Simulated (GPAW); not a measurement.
# Cost against accuracy in the optics of SiAu3

How far do the settings move the optical read-outs of SiAu3?

Method: DFT, LDA, plane-wave PAW (GPAW data sets), scalar-relativistic, RPA, optical limit, in GPAW 26.7.0.

**1. The structure**

Symmetry: Fm-3m, No. 225, cubic system. Conventional cell: a = 6.571 Å, b = 6.571 Å, c = 6.571 Å, α = 90.00°, β = 90.00°, γ = 90.00°. Nearest to Au lie 8 Au at 2.85 Å. Nearest to Au lie 4 Si at 2.85 Å and 4 Au at 2.85 Å. Si has 8 Au at 2.85 Å nearest. Farther neighbours are not listed.

**2. Ground state**

First the ground state: is it a metal or has it a gap?

This step: DFT, LDA, plane-wave PAW (GPAW data sets), scalar-relativistic, ground state (GPAW 26.7.0).

Contents of gs.py:

```python
from ase import Atoms
from ase.dft.bandgap import bandgap
from gpaw import GPAW, PW, FermiDirac

atoms = Atoms(['Au', 'Au', 'Au', 'Si'],
              cell=[[0.000000000000, 3.285734000000, 3.285734000000],
                    [3.285734000000, 0.000000000000, 3.285734000000],
                    [3.285734000000, 3.285734000000, 0.000000000000]],
              scaled_positions=[[0.500000000000, 0.500000000000, 0.500000000000],
                                [0.750000000000, 0.750000000000, 0.750000000000],
                                [0.250000000000, 0.250000000000, 0.250000000000],
                                [0.000000000000, 0.000000000000, 0.000000000000]],
              pbc=[True, True, True])
atoms.calc = GPAW(mode=PW(400), xc='LDA', kpts={'size': (6, 6, 6), 'gamma': True},
                  occupations=FermiDirac(0.05), maxiter=150, txt='gs.txt')
print('energy (eV)', atoms.get_potential_energy())
print('Fermi level (eV)', atoms.calc.get_fermi_level())
print('valence electrons', atoms.calc.get_number_of_electrons())
print('gap (eV)', bandgap(atoms.calc, output=None)[0])
print('direct gap (eV)', bandgap(atoms.calc, direct=True, output=None)[0])
atoms.calc.write('gs.gpw')
```

Launch:

```
OMP_NUM_THREADS=1 python gs.py
```

Numbers of over 12 decimals in the logs are rounded to 6 here.

The log of the run:

```text
__  _  _
 | _ |_)|_||  |
 |__||  | ||/\| - 26.7.0

Versions:
  Python: 3.12.14
  ASE:    3.29.0
  Numpy:  2.5.5
  Scipy:  1.18.1
  Libxc:  7.0.0

Input parameters:
  mode=PW(ecut=400.0),
  kpts=MonkhorstPack(size=(6, 6, 6), gamma=True),
  maxiter=150,
  occupations=Occupations(name='fermi-dirac', width=0.05, fixmagmom=False),
  xc=XC(name='LDA')

Diagonalizing LCAO Hamiltonian
Converting LCAO to pw mode

[...]
|          0 |        -2.183 |     2.000 |
|        ... |               |           |
|          9 |         5.439 |     2.000 |
|         10 |         5.439 |     2.000 |
[...]
|         24 |        15.069 |     0.000 |
|        ... |               |           |
|         26 |        15.069 |     0.000 |

No gap
No difference between direct/indirect transitions

--- standard output ---
energy (eV) -18.280252
Fermi level (eV) 9.101300
valence electrons 37.0
gap (eV) 0.0
direct gap (eV) 0.0
[key lines of the parts left out:]
Converged in 9 steps
Free energy:     -18.286697
dipole moment: (-14.478739, -14.478739, -14.478739)  # |e|*Ang
```

It took 22 s on 1 thread of AMD EPYC 7R43, shared host; peak memory 0.16 GiB.

This step gave:

| Item | Value |
| --- | --- |
| energy | -18.28 eV |
| Fermi energy | 9.101 eV |
| electrons | 37 |

There are states at the Fermi level within the smearing, so the occupations stay smeared and the carriers get a Drude term.

**3. Bands for the response**

The response needs many more empty bands than the density does.

This step: DFT, LDA, plane-wave PAW (GPAW data sets), scalar-relativistic, bands at fixed density (GPAW 26.7.0).

Contents of nscf.py:

```python
from ase.dft.bandgap import bandgap
from gpaw import GPAW, FermiDirac

calc = GPAW('gs.gpw').fixed_density(kpts={'size': (8, 8, 8), 'gamma': True}, nbands=60, convergence={'bands': 54},
                                    occupations=FermiDirac(0.05), txt='nscf.txt')
print('gap (eV)', bandgap(calc, output=None)[0])
print('direct gap (eV)', bandgap(calc, direct=True, output=None)[0])
print('top band over the Fermi level (eV)', min(calc.get_eigenvalues(kpt=k)[53] for k in range(len(calc.get_ibz_k_points()))) - calc.get_fermi_level())
calc.write('full.gpw', mode='all')
```

Launch:

```
OMP_NUM_THREADS=1 python nscf.py
```

The log of the run:

```text
Diagonalizing LCAO Hamiltonian
Converting LCAO to pw mode
convergence criteria:
- Maximum integral of absolute [eigenst]ate change: 4e-08 eV^2 / valence electron
maximum number of iterations: 150

SCF iterations
|iter     |      energy | eigst |  dens |
|iter:   1||             | +3.18 |       |
|iter:   2||             | +2.02 |       |
|iter:   3||             | +0.86 |       |
[...]
|iter:  11||             | -6.30 |       |
|iter:  12||             | -7.07 |       |
|iter:  13||             | -7.49c|       |
SCF steps: 13
  __  _  _
 | _ |_)|_||  |
 |__||  | ||/\| - 26.7.0

Versions:
  Python: 3.12.14
  ASE:    3.29.0
  Numpy:  2.5.5
  Scipy:  1.18.1
  Libxc:  7.0.0

Input parameters:
  mode=PW(ecut=400.0),
  convergence={'bands': 54},
  gpts=array([24, 24, 24]),
  kpts=MonkhorstPack(size=(8, 8, 8), gamma=True),
  maxiter=150,
  nbands=60,
  occupations=Occupations(name='fermi-dirac', width=0.05, fixmagmom=False),
  parallel={},
  xc=XC(name='LDA')

--- standard output ---
gap (eV) 0.0
direct gap (eV) 0.0
top band over the Fermi level (eV) 28.471891
```

Elapsed: 1.8 min, on 1 thread; peak memory 0.2 GiB.

**4. Dielectric function, RPA**

Transitions between filled and empty bands, summed over the zone, give the optical response, so mesh, band count and broadening shape it.

The induced potential is part of this response.

This step: DFT, LDA, plane-wave PAW (GPAW data sets), scalar-relativistic, RPA, optical limit (GPAW 26.7.0).

Contents of df.py:

```python
from gpaw.response.df import DielectricFunction

df = DielectricFunction('full.gpw', frequencies={'type': 'nonlinear', 'domega0': 0.03, 'omega2': 8},
                        ecut=80,
                        eta=0.1,
                        nbands=54,
                        rate=0.1,
                        txt='df.txt')
for direction in ['x']:
    df.get_dielectric_function(xc='RPA', direction=direction, filename=f'df_{direction}.csv')
```

Launch:

```
OMP_NUM_THREADS=1 python df.py
```

The log of the run:

```text
Using integrator: PointIntegrator
NonLinearFrequencyDescriptor(from 0.000 to 42.921 eV, 445 points)
Nonperiodic BCs:  [False False False]
Using integrator: PointIntegrator
NonLinearFrequencyDescriptor(from 0.000 to 42.921 eV, 445 points)
Nonperiodic BCs:  [False False False]
Using integrator: PointIntegrator

Calculating chi0 body with:
    Ground state adapter containing:
    Number of spins: 1
    Number of kpoints: 512
    Number of irreducible kpoints: 29
    Number of completely occupied states: 17
    Number of partially occupied states: 20

[...]
Integral kind: spectral function wings

Calculating drude chi0 with:
    Number of frequency points:445
    Plasma frequency decay rate: 0.1 eV

    Ground state adapter containing:
    Number of spins: 1
    Number of kpoints: 512
    Number of irreducible kpoints: 29
    Number of completely occupied states: 17
    Number of partially occupied states: 20

Symmetries of q_c:
    Direct symmetries (Uq -> q): 48
    Indirect symmetries (TUq -> q): 0
In total 48 allowed symmetries.

29 groups of equivalent kpoints. 94.3359375% reduction.

Integral kind: intraband
Plasma frequency:
[[3.09+0.j 0.  +0.j 0.  -0.j]
 [0.  +0.j 3.09+0.j 0.  -0.j]
 [0.  -0.j 0.  -0.j 3.09+0.j]]
```

Run time: 43 s. Hardware: 1 thread; peak memory 0.5 GiB.

The Im ε, E ∥ x has structure finer than the step of the table below, so its rows give means over 1 eV, whole bins alone (the curve runs from 0.305 to 19.9 eV). Peaks (eV: height): 0.7: 142, 1.6: 46.9.

Sum at mesh points, not converged in k. The Im ε, E ∥ x by photon energy; means over each step:

| photon energy (eV) | Im ε, E ∥ x |
| --- | --- |
| 1 | 73.8 |
| 2 | 28.8 |
| 3 | 12.4 |
| 4 | 8.65 |
| 5 | 5.99 |
| 6 | 4.97 |
| 7 | 3.95 |
| 8 | 2.96 |
| 9 | 1.92 |
| 10 | 1.43 |
| 11 | 1.21 |
| 12 | 1.29 |
| 13 | 1.13 |
| 14 | 1.01 |
| 15 | 1.02 |
| 16 | 0.894 |
| 17 | 0.796 |
| 18 | 0.610 |
| 19 | 0.599 |

**5. Carrier damping, 0.01 eV**

The Drude term's damping is changed.

Edit df.py of step 4 so:

```diff
@@ -6,3 +6,3 @@
                         nbands=54,
-                        rate=0.1,
+                        rate=0.01,
                         txt='df.txt')
```

Launch:

```
OMP_NUM_THREADS=1 python df.py
```

The log of the run:

```text
Using integrator: PointIntegrator
NonLinearFrequencyDescriptor(from 0.000 to 42.921 eV, 445 points)
Nonperiodic BCs:  [False False False]
Using integrator: PointIntegrator
NonLinearFrequencyDescriptor(from 0.000 to 42.921 eV, 445 points)
Nonperiodic BCs:  [False False False]
Using integrator: PointIntegrator

Calculating chi0 body with:
    Ground state adapter containing:
    Number of spins: 1
    Number of kpoints: 512
    Number of irreducible kpoints: 29
    Number of completely occupied states: 17
    Number of partially occupied states: 20

[...]
Integral kind: spectral function wings

Calculating drude chi0 with:
    Number of frequency points:445
    Plasma frequency decay rate: 0.01 eV

    Ground state adapter containing:
    Number of spins: 1
    Number of kpoints: 512
    Number of irreducible kpoints: 29
    Number of completely occupied states: 17
    Number of partially occupied states: 20

Symmetries of q_c:
    Direct symmetries (Uq -> q): 48
    Indirect symmetries (TUq -> q): 0
In total 48 allowed symmetries.

29 groups of equivalent kpoints. 94.3359375% reduction.

Integral kind: intraband
Plasma frequency:
[[3.09+0.j 0.  +0.j 0.  +0.j]
 [0.  -0.j 3.09+0.j 0.  -0.j]
 [0.  -0.j 0.  -0.j 3.09+0.j]]
```

The job ended after 33 s (1 thread; peak memory 0.5 GiB).

The Im ε has structure finer than the step of the table below, so its rows give means over 0.5 eV, whole bins alone (the curve runs from 0.305 to 19.9 eV). Peaks (eV: height): base run 0.75: 142, 1.59: 46.9; carrier damping, 0.01 eV 0.75: 138, 1.59: 46.5.

The runs together. Table of Im ε by photon energy; means over each step:

| photon energy (eV) | base run | carrier damping, 0.01 eV |
| --- | --- | --- |
| 1.0 | 88.8 | 86.9 |
| 1.5 | 38.1 | 37.5 |
| 2.0 | 24.9 | 24.7 |
| 2.5 | 19.9 | 19.8 |
| 3.0 | 11.2 | 11.2 |
| 3.5 | 10.9 | 10.8 |
| 4.0 | 8.38 | 8.35 |
| 4.5 | 6.35 | 6.33 |
| 5.0 | 6.16 | 6.15 |
| 5.5 | 5.54 | 5.53 |
| 6.0 | 4.98 | 4.97 |
| 6.5 | 4.09 | 4.09 |
| 7.0 | 4.13 | 4.12 |
| 7.5 | 3.49 | 3.48 |
| 8.0 | 2.96 | 2.96 |
| 8.5 | 2.32 | 2.32 |
| 9.0 | 1.98 | 1.97 |
| 9.5 | 1.66 | 1.66 |
| 10.0 | 1.40 | 1.39 |
| 10.5 | 1.31 | 1.31 |
| 11.0 | 1.10 | 1.10 |
| 11.5 | 1.45 | 1.45 |
| 12.0 | 1.26 | 1.26 |
| 12.5 | 1.20 | 1.20 |
| 13.0 | 1.13 | 1.13 |
| 13.5 | 0.989 | 0.989 |
| 14.0 | 1.03 | 1.03 |
| 14.5 | 1.04 | 1.04 |
| 15.0 | 1.04 | 1.04 |
| 15.5 | 0.897 | 0.897 |
| 16.0 | 0.904 | 0.903 |
| 16.5 | 0.904 | 0.903 |
| 17.0 | 0.768 | 0.768 |
| 17.5 | 0.718 | 0.717 |
| 18.0 | 0.588 | 0.588 |
| 18.5 | 0.560 | 0.560 |
| 19.0 | 0.635 | 0.635 |
| 19.5 | 0.563 | 0.563 |

**6. Local-field cutoff, 130 eV**

Local fields come from the short-wavelength part of the response; the cutoff sets how many plane waves describe it.

Contents of df.py:

```python
from gpaw.response.df import DielectricFunction

df = DielectricFunction('full.gpw', frequencies={'type': 'nonlinear', 'domega0': 0.03, 'omega2': 8},
                        ecut=130,
                        eta=0.1,
                        nbands=54,
                        rate=0.1,
                        txt='df.txt')
for direction in ['x']:
    df.get_dielectric_function(xc='RPA', direction=direction, filename=f'df_{direction}.csv')
```

Launch:

```
OMP_NUM_THREADS=1 python df.py
```

The log of the run:

```text
Using integrator: PointIntegrator
NonLinearFrequencyDescriptor(from 0.000 to 42.921 eV, 445 points)
Nonperiodic BCs:  [False False False]
Using integrator: PointIntegrator
NonLinearFrequencyDescriptor(from 0.000 to 42.921 eV, 445 points)
Nonperiodic BCs:  [False False False]
Using integrator: PointIntegrator

Calculating chi0 body with:
    Ground state adapter containing:
    Number of spins: 1
    Number of kpoints: 512
    Number of irreducible kpoints: 29
    Number of completely occupied states: 17
    Number of partially occupied states: 20

[...]
Integral kind: spectral function wings

Calculating drude chi0 with:
    Number of frequency points:445
    Plasma frequency decay rate: 0.1 eV

    Ground state adapter containing:
    Number of spins: 1
    Number of kpoints: 512
    Number of irreducible kpoints: 29
    Number of completely occupied states: 17
    Number of partially occupied states: 20

Symmetries of q_c:
    Direct symmetries (Uq -> q): 48
    Indirect symmetries (TUq -> q): 0
In total 48 allowed symmetries.

29 groups of equivalent kpoints. 94.3359375% reduction.

Integral kind: intraband
Plasma frequency:
[[3.09+0.j 0.  -0.j 0.  -0.j]
 [0.  -0.j 3.09+0.j 0.  +0.j]
 [0.  -0.j 0.  +0.j 3.09+0.j]]
```

The job ended after 61 s (1 thread; peak memory 1.6 GiB).

The Im ε has structure finer than the step of the table below, so its rows give means over 0.5 eV, whole bins alone (the curve runs from 0.305 to 19.9 eV). Peaks (eV: height): base run 0.75: 142, 1.59: 46.9; local-field cutoff, 130 eV 0.75: 142, 1.59: 46.8.

The runs together. The Im ε by photon energy; means over each step:

```csv
photon energy (eV),base run,"local-field cutoff, 130 eV"
1.0,88.8,88.9
1.5,38.1,38.0
2.0,24.9,24.9
2.5,19.9,19.8
3.0,11.2,11.2
3.5,10.9,10.9
4.0,8.38,8.37
4.5,6.35,6.33
5.0,6.16,6.15
5.5,5.54,5.54
6.0,4.98,4.98
6.5,4.09,4.10
7.0,4.13,4.12
7.5,3.49,3.48
8.0,2.96,2.95
8.5,2.32,2.31
9.0,1.98,1.96
9.5,1.66,1.65
10.0,1.40,1.39
10.5,1.31,1.30
11.0,1.10,1.09
11.5,1.45,1.43
12.0,1.26,1.25
12.5,1.20,1.18
13.0,1.13,1.13
13.5,0.989,0.986
14.0,1.03,1.03
14.5,1.04,1.03
15.0,1.04,1.02
15.5,0.897,0.887
16.0,0.904,0.884
16.5,0.904,0.890
17.0,0.768,0.765
17.5,0.718,0.718
18.0,0.588,0.588
18.5,0.560,0.560
19.0,0.635,0.633
19.5,0.563,0.567
```

**7. Fewer bands**

Transitions reach only as high as the empty bands summed, and the bands left out also lower the static response.

Edit df.py of step 6 so:

```diff
@@ -3,5 +3,5 @@
 df = DielectricFunction('full.gpw', frequencies={'type': 'nonlinear', 'domega0': 0.03, 'omega2': 8},
-                        ecut=130,
+                        ecut=80,
                         eta=0.1,
-                        nbands=54,
+                        nbands=30,
                         rate=0.1,
```

Launch:

```
OMP_NUM_THREADS=1 python df.py
```

The log of the run:

```text
Using integrator: PointIntegrator
NonLinearFrequencyDescriptor(from 0.000 to 25.286 eV, 366 points)
Nonperiodic BCs:  [False False False]
Using integrator: PointIntegrator
NonLinearFrequencyDescriptor(from 0.000 to 25.286 eV, 366 points)
Nonperiodic BCs:  [False False False]
Using integrator: PointIntegrator

Calculating chi0 body with:
    Ground state adapter containing:
    Number of spins: 1
    Number of kpoints: 512
    Number of irreducible kpoints: 29
    Number of completely occupied states: 17
    Number of partially occupied states: 20

[...]
Integral kind: spectral function wings

Calculating drude chi0 with:
    Number of frequency points:366
    Plasma frequency decay rate: 0.1 eV

    Ground state adapter containing:
    Number of spins: 1
    Number of kpoints: 512
    Number of irreducible kpoints: 29
    Number of completely occupied states: 17
    Number of partially occupied states: 20

Symmetries of q_c:
    Direct symmetries (Uq -> q): 48
    Indirect symmetries (TUq -> q): 0
In total 48 allowed symmetries.

29 groups of equivalent kpoints. 94.3359375% reduction.

Integral kind: intraband
Plasma frequency:
[[3.09+0.j 0.  +0.j 0.  +0.j]
 [0.  +0.j 3.09+0.j 0.  -0.j]
 [0.  +0.j 0.  -0.j 3.09+0.j]]
```

Run time: 18 s. Hardware: 1 thread; peak memory 0.46 GiB.

The runs together. Im ε against photon energy; read off at these points:

```
photon energy (eV)  base run  fewer bands
              0.50      44.5         44.3
              0.75       142          141
              1.00      88.4         88.2
              1.50      43.9         43.3
              1.59      46.9         46.4
              2.00      20.0         19.9
              2.50      16.7         16.5
              3.00      11.0         11.1
              3.50      11.7         11.7
              4.00      7.74         7.81
              4.50      7.09         7.12
              5.00      6.09         6.09
              5.50      5.33         5.34
              6.00      4.92         4.91
              6.50      3.97         3.96
              7.00      4.10         4.12
              7.50      3.53         3.53
              8.00      2.91         2.92
              8.50      2.25         2.27
              9.00      2.04         2.06
              9.50      1.63         1.65
             10.00      1.34         1.36
             10.50      1.27         1.29
             11.00      1.04            -
             11.50      1.54            -
             12.00      1.21            -
             12.50      1.14            -
             13.00      1.05            -
             13.50     0.927            -
             14.00      1.02            -
             14.50      1.04            -
             15.00      1.00            -
             15.50     0.849            -
             16.00     0.918            -
             16.50     0.893            -
             17.00     0.741            -
             17.50     0.766            -
             18.00     0.564            -
             18.50     0.556            -
             19.00     0.661            -
             19.50     0.550            -
```

The most distinct maxima of the Im ε (base run) lie at 0.75 and 1.59 eV, the highest at 0.748 eV.

**8. What came out**

The carriers' damping of 0.1 eV is typed, not computed; it shapes the response at the lowest energies. Spin-orbit coupling is left out although heavy atoms are present. In this version of GPAW the matrix elements of the optical limit are incomplete, which can lower ε − 1 by up to a tenth where first-row anions or d states rule, and shift it by more in d metals. GPAW's carrier term has the form −ωp²/(ω + i·rate)², which damps like twice the rate and fails at low energy, so the curves leave the lowest energies out. In the base run the sum runs over mesh points 0.21 Å⁻¹ apart with no interpolation, so peaks are partly noise of the mesh, and the Drude plasma energy, a sum over the Fermi surface, isn't converged.

[Machine, clock and banner lines and Python warnings are left out of the logs.]

[Logs are printed without paths, hosts, clocks, repeated set-up lines and the standing remarks that a program may print on its own settings, such as how far it seeks lower states.]

[Hosts, paths, dates, database ids (printed as entryN), source tags and the programs' standing remarks are cut or masked in the printed files.]
